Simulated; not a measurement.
# CoO: parallel and opposed starts, part 2 of 2

Aim: find out whether CoO carries moments, and which collinear order costs least.

Plane-wave spin-polarised DFT; first run at PBEsol with U = 3.5 eV on Co d; each input names its own settings.

So far, largest site moment (μB): step 2 (start 1: ferro +) 2.60; step 3 (run 2 (antiferro q=(0,1/2,1/2) +−)) 2.59; step 4 (run 3 (antiferro q=(0,0,1/2) +−)) 2.52.

## Step 5: Run 4 (ferro +)

Level of this step: PBEsol with U = 3.5 eV on Co d; plane-wave spin-polarised DFT, collinear, default PAW files, self-consistent single point.

An open shell under U can end in several orbital states, so this order is run again from the occupation matrices of the lowest run so far.

Contents of input.yaml:

```yaml
crystal:
  lattice:
    - [0.0, 2.1315, 2.1315]
    - [2.1315, 0.0, 2.1315]
    - [2.1315, 2.1315, 0.0]
  atoms:
    - { symbol: Co, position: [0.0, 0.0, 0.0], spin: 3.0 }
    - { symbol: O, position: [0.5, 0.5, 0.5] }
magnetization:
  spin_polarized: true
kpoints:
  mp_grid: { grid: [10, 10, 10] }
hamiltonian:
  xc: pbesol
  hubbard:
    occupation_matrices:
      a0_more:
        matrix:
          - [0.9921, 0.0, 0.0, 0.0, -0.0002]
          - [0.0, 0.9972, 0.0004, 0.0003, -0.0005]
          - [0.0, 0.0004, 0.9972, -0.0003, -0.0005]
          - [0.0, 0.0003, -0.0003, 0.9922, 0.0]
          - [-0.0002, -0.0005, -0.0005, 0.0, 0.997]
      a0_less:
        matrix:
          - [0.1919, -0.0622, -0.0622, 0.0, -0.1183]
          - [-0.0622, 0.6711, -0.2915, -0.1063, 0.3089]
          - [-0.0622, -0.2915, 0.6711, 0.1063, 0.3089]
          - [0.0, -0.1063, 0.1063, 0.195, 0.0]
          - [-0.1183, 0.3089, 0.3089, 0.0, 0.6361]
    sites:
      - { site: 0, l: d, u_eff: 3.5, starting_ns: [{ spin: up, occupation_matrix: a0_more }, { spin: down, occupation_matrix: a0_less }] }
    projectors: ortho-atomic
scf:
  occupations: { method: fermi_dirac, width: 0.05 }
  lower_state_search: "off"
checkpoint:
  write: ground.run
  compress: false
  write_wavefunctions: false
  write_every: 100000
```

Command:

```sh
dft run input.yaml --threads 4 --pin off --max-ram 8192MiB --backend cpu --events-out ev --progress --plain --runs-dir out
```

Numbers of over 12 decimals in the logs are rounded to 6 here.

The program printed:

```text
[...]
Crystal: 2 atoms, lattice volume = 19.368 Å³
Basis set: ecut = 420 eV, 339 PW (Γ)
Bands: 17, of which v1, the nominal top of the filled ones, is band 12 counted from 1 (11 counted from 0)
Symmetry: 4 space group operations
k-points: 282 of 1000
[...]
Starting moments: Σ|m| = 3 μB on 1 of 2 sites
[...]
Free energy (F): -5651.360433 eV
[...]
Internal energy: -5651.360433 eV  (E = F + TS)
E sigma→0 (E₀):  -5651.360433 eV
Entropy (-TS):   -0.000000 eV (-0.000 meV/atom)
Fermi energy:    13.933118 eV
[...]
--- Specified on-site occupations, and those of the state reported ---
  electrons in the specified blocks: 7.3409 specified, 7.3096 found
[...]
Occupation matrices written to <dir>
[key lines of the parts left out:]
SCF converged after 15 iterations
Magnetization: 3.0000 μB (13.0000 up, 10.0000 down)
```

It took 3.8 s on 4 threads of Arm Neoverse V2, shared host; peak memory 0.43 GiB.

The run ends ferromagnetic, with moments up to 2.60 μB.

It ends on the same state as the earlier run of this order.

## Step 6: Run 5 (antiferro q=(0,1/2,1/2) +−)

An open shell under U can end in several orbital states, so this order is run again from the occupation matrices of the lowest run so far.

Edit input.yaml of step 5 so:

```diff
@@ -3,6 +3,8 @@
     - [0.0, 2.1315, 2.1315]
-    - [2.1315, 0.0, 2.1315]
-    - [2.1315, 2.1315, 0.0]
+    - [4.263, 0.0, 4.263]
+    - [4.263, 2.1315, 2.1315]
   atoms:
     - { symbol: Co, position: [0.0, 0.0, 0.0], spin: 3.0 }
+    - { symbol: Co, position: [0.0, 0.5, 0.0], spin: -3.0 }
+    - { symbol: O, position: [0.5, 0.0, 0.5] }
     - { symbol: O, position: [0.5, 0.5, 0.5] }
@@ -11,3 +13,3 @@
 kpoints:
-  mp_grid: { grid: [10, 10, 10] }
+  mp_grid: { grid: [10, 5, 10] }
 hamiltonian:
@@ -32,2 +34,3 @@
       - { site: 0, l: d, u_eff: 3.5, starting_ns: [{ spin: up, occupation_matrix: a0_more }, { spin: down, occupation_matrix: a0_less }] }
+      - { site: 1, l: d, u_eff: 3.5, starting_ns: [{ spin: up, occupation_matrix: a0_less }, { spin: down, occupation_matrix: a0_more }] }
     projectors: ortho-atomic
```

The program printed:

```text
[...]
Crystal: 4 atoms, lattice volume = 38.736 Å³
Basis set: ecut = 420 eV, 727 PW (Γ), FFT grids on a1, a2−a3, −a1+a3
Bands: 32, of which v1, the nominal top of the filled ones, is band 23 counted from 1 (22 counted from 0)
Symmetry: 2 space group operations
k-points: 252 of 500
[...]
Starting moments: Σ|m| = 6 μB on 2 of 4 sites
[...]
Free energy (F): -11302.682073 eV
[...]
Internal energy: -11302.682073 eV  (E = F + TS)
E sigma→0 (E₀):  -11302.682073 eV
Entropy (-TS):   -0.000000 eV (-0.000 meV/atom)
Fermi energy:    14.130844 eV
[...]
--- Specified on-site occupations, and those of the state reported ---
  electrons in the specified blocks: 14.6818 specified, 14.6089 found
[...]
Occupation matrices written to <dir>
[key lines of the parts left out:]
SCF converged after 16 iterations
Magnetization: 0.0000 μB (23.0000 up, 23.0000 down)
```

It took 6.5 s on 4 threads; peak memory 0.7 GiB.

The run ends antiferromagnetic, with moments up to 2.59 μB, 9.70 meV an atom above the first run in free energy.

It ends on the same state as the earlier run of this order.

## Step 7: Ranking

Lowest of the starts tried; no proof of the ground state. Ranking, by row:

```
               typed order        final state  order kept  energy over the lowest (meV an atom)  energy (meV a magnetic atom)  largest moment (μB)  net moment (μB a cell)  atoms
  antiferro q=(0,0,1/2) +-  antiferromagnetic         yes                                     0                             0                2.525                       0      4
                   ferro +      ferromagnetic         yes                                 45.45                         90.89                2.596                       3      2
antiferro q=(0,1/2,1/2) +-  antiferromagnetic         yes                                 55.14                         110.3                2.589                       0      4
```

## Step 8: Against a Heisenberg model

Couplings from a run on the lowest state (constrained moments), the nearest shells, then any above a tenth of the largest J:

```
 pair  distance (Å)  mean J (meV)  range within the shell (meV)
Co–Co          3.01          1.17                           1.7
Co–Co          4.26         -7.54                          0.11
Co–Co          5.22        0.0141                         0.053
Co–Co          6.03        -0.122                         0.011
Co–Co          6.74       -0.0382                         0.054
Co–Co          7.38      -0.00350                             0
Co–Co          7.98      -0.00121                             0
Co–Co          8.53         0.153                             0
```

With E = −Σ J e·e over ordered pairs, summed pair by pair out to 9.04 Å, the orders cost (meV a magnetic atom):

```
               typed order  self-consistent  from the couplings
  antiferro q=(0,0,1/2) +-              0.0                 0.0
                   ferro +             90.9                76.1
antiferro q=(0,1/2,1/2) +-            110.3                94.1
```

## Step 9: What came out

| Item | Value |
| --- | --- |
| lowest state found | antiferromagnetic (typed antiferro q=(0,0,1/2) +−) |
| largest site moment in that state | 2.52 μB |
| net moment a cell in that state | 0 μB |
| next state | ferromagnetic, 90.9 meV a magnetic atom higher |

What this shows: Of the runs that finished, the antiferromagnetic state from the start «antiferro q=(0,0,1/2) +−» lies lowest, with moments up to 2.52 μB, 91 meV a magnetic atom below the next, a ferromagnetic state. The moments on Co change by no more than 3 % between the orders, so they keep their size. A coupling run on the lowest state with moments reads a negative rotation (-18 meV a cell at q = (-0.50, -0.50, 0.00) of its cell, a point of a coarse mesh), so another order, collinear or not, may lie lower; for orders in the ranking the self-consistent energies outweigh this reading. The couplings rank the orders as the self-consistent runs do; the largest miss is 16.2 meV, on an order at 110 meV.

What this leaves open: Only 3 distinct end states were reached, which is no proof of the ground state: further patterns and wavevectors are not in the ranking. The cell is a database entry; whether it is the phase that this substance takes at low temperature was not checked, so the results belong to this structure alone. The program's own search for lower states was off in the run that this rests on.

[Logs and program files are shortened in this print: banners, set-up blocks, solver, clock and traceback lines can be left out without a mark of their own.]

[Logs are printed without paths, hosts, clocks, repeated set-up lines and the standing remarks that a program may print on its own settings, such as how far it seeks lower states.]

[Hosts, paths, dates, database ids (printed as entryN), source tags and the programs' standing remarks are cut or masked in the printed files.]

[Where a cell is said to come from a database of computed structures, the database is the Materials Project.]
